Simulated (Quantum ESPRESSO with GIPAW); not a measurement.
# Solid-state NMR of NaBF4 (Ferruccite) by GIPAW, part 2 of 2

Aim: the magnetic shielding of every site in NaBF4 (Ferruccite).

Quantum ESPRESSO with GIPAW; PBEsol.

So far. Step 2 (Self-consistent run): It converged in 14 cycles to an estimated accuracy of 2e-11 Ry, on 8 irreducible k-points.

### 3. GIPAW: job nmr

Level of this step: DFT, PBEsol, plane-wave PAW (pslibrary 1.0.0 recipes), scalar-relativistic, GIPAW shieldings (Quantum ESPRESSO with GIPAW).

The job finds the current that a weak uniform field induces (applied as a long wave, q_gipaw) and the field that this current makes at each nucleus. On atoms with p or d valence electrons much of the paramagnetic part arises close to the nucleus, where the PAW partial waves rebuild the true states. pawproj makes the reconstruction use the PAW data sets' own projectors.

nmr.in reads:

```
&inputgipaw
  job = 'nmr'
  prefix = 'x'
  tmp_dir = './tmp/'
  restart_mode = 'from_scratch'
  verbosity = 'low'
  q_gipaw = 0.01
  spline_ps = .true.
  conv_threshold = 1.0d-11
  use_nmr_macroscopic_shape = .false.
  pawproj(1) = .true.
  pawproj(2) = .true.
  pawproj(3) = .true.
/
```

Launch:

```console
$ mpirun -np 4 gipaw.x -in nmr.in > nmr.out
```

The log of the run:

```text
[banner, memory and clock lines left out]
[a note of our patched build left out]

     Parallelizing q-star over 1 images

     IMPORTANT: XC functional enforced from input :
     Exchange-correlation= PBESOL
                           (   1   4  10   8   0   0   0)
     Any further DFT definition will be discarded
     Please, verify this is what you really want

[...]
alpha_pv=     93.0162 eV

     spline_ps is .false., expect some extrapolation errors

     q-space interpolation up to    90.00 Rydberg

     GIPAW job: nmr
     NMR macroscopic correction: no
[...]
Computing the magnetic susceptibility     isolve=0    ethr=  0.1000E-10
     Starting from scratch
     k-point #    1 of     8      pool #  1    cpu time:       0.9
[...]
End of magnetic susceptibility calculation

     f-sum rule (1st term):
           -63.8419          0.0000          0.0000
             0.0000        -63.8555          0.0000
             0.0000          0.0000        -63.8333

     f-sum rule (2nd term):
            -3.6902          0.0000          0.0000
             0.0000         -3.6763          0.0000
             0.0000          0.0000         -3.6992

     f-sum rule (should be   -67.5253):
           -67.5321          0.0000          0.0000
             0.0000        -67.5317          0.0000
             0.0000          0.0000        -67.5325

[... susceptibilities left out ...]
     Contributions to the NMR chemical shifts: -------------------------------

     Macroscopic shape contribution in ppm:                    0.00
             0.0000          0.0000          0.0000
             0.0000          0.0000          0.0000
             0.0000          0.0000          0.0000

     Core contribution in ppm:

     Atom  1  Na  pos: (  0.737432 -0.209241  1.098834)  core sigma:         376.66
     Atom  2  Na  pos: (  0.737432  0.209241  0.366278)  core sigma:         376.66
     Atom  3  F   pos: (  1.227981  0.039653  0.366278)  core sigma:         305.83
     Atom  4  F   pos: (  0.246882 -0.039653  1.098834)  core sigma:         305.83
     Atom  5  F   pos: (  1.227981 -0.039653  1.098834)  core sigma:         305.83
     Atom  6  F   pos: (  0.246882  0.039653  0.366278)  core sigma:         305.83
     Atom  7  F   pos: (  0.737432 -0.279020  0.611912)  core sigma:         305.83
     Atom  8  F   pos: (  0.737432  0.279020  1.344468)  core sigma:         305.83
     Atom  9  F   pos: (  0.737432  0.279020  0.853201)  core sigma:         305.83
     Atom 10  F   pos: (  0.737432 -0.279020  0.120645)  core sigma:         305.83
     Atom 11  B   pos: (  0.737432  0.458791  1.098834)  core sigma:         164.77
     Atom 12  B   pos: (  0.737432 -0.458791  0.366278)  core sigma:         164.77

     Bare contribution in ppm:

     Atom  1  Na  pos: (  0.737432 -0.209241  1.098834)  bare sigma:         127.37
[...]
Atom  2  Na  pos: (  0.737432  0.209241  0.366278)  bare sigma:         127.37
[...]
Atom  3  F   pos: (  1.227981  0.039653  0.366278)  bare sigma:          94.78
[...]
Atom  4  F   pos: (  0.246882 -0.039653  1.098834)  bare sigma:          94.78
[...]
Atom  5  F   pos: (  1.227981 -0.039653  1.098834)  bare sigma:          94.78
[...]
Atom  6  F   pos: (  0.246882  0.039653  0.366278)  bare sigma:          94.78
[...]
Atom  7  F   pos: (  0.737432 -0.279020  0.611912)  bare sigma:          94.74
[...]
Atom  8  F   pos: (  0.737432  0.279020  1.344468)  bare sigma:          94.74
[...]
Atom  9  F   pos: (  0.737432  0.279020  0.853201)  bare sigma:          94.74
[...]
Atom 10  F   pos: (  0.737432 -0.279020  0.120645)  bare sigma:          94.74
[...]
Atom 11  B   pos: (  0.737432  0.458791  1.098834)  bare sigma:         -45.71
[...]
Atom 12  B   pos: (  0.737432 -0.458791  0.366278)  bare sigma:         -45.71
[...]
Diamagnetic contribution in ppm:

     Atom  1  Na  pos: (  0.737432 -0.209241  1.098834)  dia sigma:         108.27
[...]
Atom  2  Na  pos: (  0.737432  0.209241  0.366278)  dia sigma:         108.27
[...]
Atom  3  F   pos: (  1.227981  0.039653  0.366278)  dia sigma:          43.37
[...]
Atom  4  F   pos: (  0.246882 -0.039653  1.098834)  dia sigma:          43.37
[...]
Atom  5  F   pos: (  1.227981 -0.039653  1.098834)  dia sigma:          43.37
[...]
Atom  6  F   pos: (  0.246882  0.039653  0.366278)  dia sigma:          43.37
[...]
Atom  7  F   pos: (  0.737432 -0.279020  0.611912)  dia sigma:          43.46
[...]
Atom  8  F   pos: (  0.737432  0.279020  1.344468)  dia sigma:          43.46
[...]
Atom  9  F   pos: (  0.737432  0.279020  0.853201)  dia sigma:          43.46
[...]
Atom 10  F   pos: (  0.737432 -0.279020  0.120645)  dia sigma:          43.46
[...]
Atom 11  B   pos: (  0.737432  0.458791  1.098834)  dia sigma:           2.89
[...]
Paramagnetic contribution in ppm:

     Atom  1  Na  pos: (  0.737432 -0.209241  1.098834)  para sigma:         615.56
[...]
Atom  2  Na  pos: (  0.737432  0.209241  0.366278)  para sigma:         615.56
[...]
Atom  3  F   pos: (  1.227981  0.039653  0.366278)  para sigma:         168.73
[...]
Atom  4  F   pos: (  0.246882 -0.039653  1.098834)  para sigma:         168.73
[...]
Atom  5  F   pos: (  1.227981 -0.039653  1.098834)  para sigma:         168.73
[...]
Atom  6  F   pos: (  0.246882  0.039653  0.366278)  para sigma:         168.73
[...]
Atom  7  F   pos: (  0.737432 -0.279020  0.611912)  para sigma:         167.65
[...]
Atom  8  F   pos: (  0.737432  0.279020  1.344468)  para sigma:         167.65
[...]
Atom  9  F   pos: (  0.737432  0.279020  0.853201)  para sigma:         167.65
[...]
Atom 10  F   pos: (  0.737432 -0.279020  0.120645)  para sigma:         167.65
[...]
Atom 11  B   pos: (  0.737432  0.458791  1.098834)  para sigma:         -30.54
[...]
Atom 12  B   pos: (  0.737432 -0.458791  0.366278)  para sigma:         -30.54
[...]
Paramagnetic US occ-occ contribution in ppm:

     Atom  1  Na  pos: (  0.737432 -0.209241  1.098834)  para_oo sigma:          -2.25
[...]
Atom  2  Na  pos: (  0.737432  0.209241  0.366278)  para_oo sigma:          -2.25
[...]
Atom  3  F   pos: (  1.227981  0.039653  0.366278)  para_oo sigma:          -0.95
[...]
Atom  4  F   pos: (  0.246882 -0.039653  1.098834)  para_oo sigma:          -0.95
[...]
Atom  5  F   pos: (  1.227981 -0.039653  1.098834)  para_oo sigma:          -0.95
[...]
Atom  6  F   pos: (  0.246882  0.039653  0.366278)  para_oo sigma:          -0.95
[...]
Atom  7  F   pos: (  0.737432 -0.279020  0.611912)  para_oo sigma:          -1.02
[...]
Atom  8  F   pos: (  0.737432  0.279020  1.344468)  para_oo sigma:          -1.02
[...]
Atom  9  F   pos: (  0.737432  0.279020  0.853201)  para_oo sigma:          -1.02
[...]
Atom 10  F   pos: (  0.737432 -0.279020  0.120645)  para_oo sigma:          -1.02
[...]
Atom 11  B   pos: (  0.737432  0.458791  1.098834)  para_oo sigma:          -0.20
[...]
Atom 12  B   pos: (  0.737432 -0.458791  0.366278)  para_oo sigma:          -0.20
[...]
Paramagnetic US L_R Q_R contribution in ppm:

     Atom  1  Na  pos: (  0.737432 -0.209241  1.098834)  para_lq sigma:        -659.64
[...]
Atom  2  Na  pos: (  0.737432  0.209241  0.366278)  para_lq sigma:        -659.64
[...]
Atom  3  F   pos: (  1.227981  0.039653  0.366278)  para_lq sigma:        -298.33
[...]
Atom  4  F   pos: (  0.246882 -0.039653  1.098834)  para_lq sigma:        -298.33
[...]
Atom  5  F   pos: (  1.227981 -0.039653  1.098834)  para_lq sigma:        -298.33
[...]
Atom  6  F   pos: (  0.246882  0.039653  0.366278)  para_lq sigma:        -298.33
[...]
Atom  7  F   pos: (  0.737432 -0.279020  0.611912)  para_lq sigma:        -297.36
[...]
Atom  8  F   pos: (  0.737432  0.279020  1.344468)  para_lq sigma:        -297.36
[...]
Atom  9  F   pos: (  0.737432  0.279020  0.853201)  para_lq sigma:        -297.36
[...]
Atom 10  F   pos: (  0.737432 -0.279020  0.120645)  para_lq sigma:        -297.36
[...]
Atom 11  B   pos: (  0.737432  0.458791  1.098834)  para_lq sigma:          -4.87
[...]
Atom 12  B   pos: (  0.737432 -0.458791  0.366278)  para_lq sigma:          -4.87
[...]
Total NMR chemical shifts in ppm: ---------------------------------------
     (adopting the Simpson convention for anisotropy and asymmetry)-----------

     Atom  1  Na  pos: (  0.737432 -0.209241  1.098834)  Total sigma:         565.97
           563.5485          0.0000         -0.0000
             0.0000        563.0164         -0.0000
            -0.0000         -0.0000        571.3537

     Na      1    anisotropy:      8.07    eta:    0.0989
[...]
Atom  2  Na  pos: (  0.737432  0.209241  0.366278)  Total sigma:         565.97
[... its tensor is left out ...]
     Atom  3  F   pos: (  1.227981  0.039653  0.366278)  Total sigma:         313.43
           340.0445         32.0765         -0.0000
            31.1581        312.3205          0.0000
            -0.0000         -0.0000        287.9123

     F       3    anisotropy:     70.92    eta:    0.0793
[...]
Atom  4  F   pos: (  0.246882 -0.039653  1.098834)  Total sigma:         313.43
[... its tensor is left out ...]
     Atom  5  F   pos: (  1.227981 -0.039653  1.098834)  Total sigma:         313.43
[... its tensor is left out ...]
     Atom  6  F   pos: (  0.246882  0.039653  0.366278)  Total sigma:         313.43
[... its tensor is left out ...]
     Atom  7  F   pos: (  0.737432 -0.279020  0.611912)  Total sigma:         313.28
           287.3444         -0.0000         -0.0000
            -0.0000        315.1388         30.9866
             0.0000         31.0274        337.3680

     F       7    anisotropy:     68.86    eta:    0.1300
[...]
Atom  8  F   pos: (  0.737432  0.279020  1.344468)  Total sigma:         313.28
[... its tensor is left out ...]
     Atom  9  F   pos: (  0.737432  0.279020  0.853201)  Total sigma:         313.28
[... its tensor is left out ...]
     Atom 10  F   pos: (  0.737432 -0.279020  0.120645)  Total sigma:         313.28
[... its tensor is left out ...]
     Atom 11  B   pos: (  0.737432  0.458791  1.098834)  Total sigma:          86.33
            86.9659          0.0000         -0.0000
             0.0000         86.7629         -0.0000
            -0.0000         -0.0000         85.2739

     B      11    anisotropy:     -1.59    eta:    0.1914
[...]
Atom 12  B   pos: (  0.737432 -0.458791  0.366278)  Total sigma:          86.33
[... its tensor is left out ...]
```

Wall time 8.5 min (4 MPI ranks of Arm Neoverse V1, shared host); peak memory 0.55 GiB.

The f-sum rule is met to 0.0072 of 67.5 (0.01 %). Converged shieldings require that this miss be small, but a small miss does not prove them.

From the symmetric part of each tensor, with principal values σ11 ≤ σ22 ≤ σ33: σ_iso is their mean, the span is σ33 − σ11 and the skew 3(σ_iso − σ22)/span. (gipaw.x prints an anisotropy in another convention.)

```csv
site,atom no.,atoms in cell,σ_iso (ppm),span (ppm),skew
Na,1,2,566.0,8.3,0.87
F(1),3,4,313.4,72.8,0.90
F(2),7,4,313.3,71.8,0.83
B,11,2,86.3,1.7,-0.76
```

The macroscopic shape term is switched off. For a spherical sample the valence susceptibility of this run would add about 7 ppm to every site, a rough estimate, since the susceptibility converges slowly and lacks part of the PAW terms. Differences within the crystal don't depend on it, but shieldings of different compounds can't be compared to better than a few ppm without it.

In this run the largest span is that of F(1) (site symmetry m), with principal values 287.9, 291.7 and 360.7 ppm. On F(1) the most shielded direction lies along its short bond to B: a field along the bond can't mix the bonding orbital with those across it, so the paramagnetic term is smallest there. On F(2) the most shielded direction lies along its short bond to B: a field along the bond can't mix the bonding orbital with those across it, so the paramagnetic term is smallest there.

11B and 23Na also have a quadrupolar coupling here. It is not given: on PAW files the efg job of this gipaw.x leaves out the augmentation charge of neighbouring atoms and can miss by tens of per cent.

### 4. From shieldings to shifts

Covalently bonded atoms count as neighbours within 1.18 times the sum of their radii. Otherwise a cation's neighbours lie within 1.2 times its shortest bond (1.3 for large cations, each anion's radius taken off where they differ), and an anion's are the cations that count it.

```csv
site,atom no.,atoms in cell,surroundings,bonds (Å),σ_iso (ppm)
Na,1,2,NaF8,2.28 to 2.61,566.0
F(1),3,4,bound to BNa2,1.41 to 2.61,313.4
F(2),7,4,bound to BNa2,1.41 to 2.53,313.3
B,11,2,BF4,1.410,86.3
```

The 2 F sites spread over 0.1 ppm in shielding, from F(2) (least shielded) to F(1).

### 5. Cost against result

Each row names what was changed: another mesh tests the sampling of the zone; another file of one element tests how much hangs on the way the file is built.

Changes of σ_iso (ppm) against the run above (PBEsol, cutoffs 75 and 450 Ry, mesh 3×3×2, 36 min). Times are CPU times of pw.x and gipaw.x together, on 4 MPI ranks of Arm Neoverse V1, shared host; on a shared host they are rough.

```csv
run,CPU time,f-sum miss,Na,F(1),F(2),B
mesh 4×4×3,64 min,0.0045,+0.1,+0.3,+0.3,-0.0
file Na.pbesol-spnl-kjpaw,31 min,0.0060,+3.4,-0.0,-0.0,-0.0
```

The largest move is +3.4 ppm, on Na, from file Na.pbesol-spnl-kjpaw.

### 6. Summary of results

| Property | Result |
| --- | --- |
| 11B shielding without shape term | 86.3 ppm |
| 19F shielding without shape term | 313.3, 313.4 ppm |
| 23Na shielding without shape term | 566.0 ppm |

**Reading.** 11B has one site (BF4), with isotropic shielding 86.3 ppm (shape term left out). A shift needs a reference, δ = σ_ref − σ, fixed on measured compounds; for 11B of this kind at this level too few were at hand, or they scattered too widely about a line, so none is given. Going to mesh 4×4×3 changes no isotropic shielding by more than 0.33 ppm, so the main run is converged in that respect. A higher cutoff was not carried through on these files. Groups such as BF4 often reorient fast at room temperature, which averages anisotropies and couplings that this rigid-lattice calculation keeps whole. This build of gipaw.x prints that it is not audited and that its numbers are no references by themselves. It also reports spline_ps as false although the input sets it; why was not traced.

[Banner, clock, file and message-heading lines were taken out of the pw.x and gipaw.x logs.]

[Logs are printed without paths, hosts, clocks, repeated set-up lines and the standing remarks that a program may print on its own settings, such as how far it seeks lower states.]

[Hosts, paths, dates, database ids (printed as entryN), source tags and the programs' standing remarks are cut or masked in the printed files.]

[Where no reference line passes its bar on scatter, no shift is given, so a measured shift of this compound may stand uncompared.]

[This study's Quantum ESPRESSO runs used a patched development version (8.0dev).]
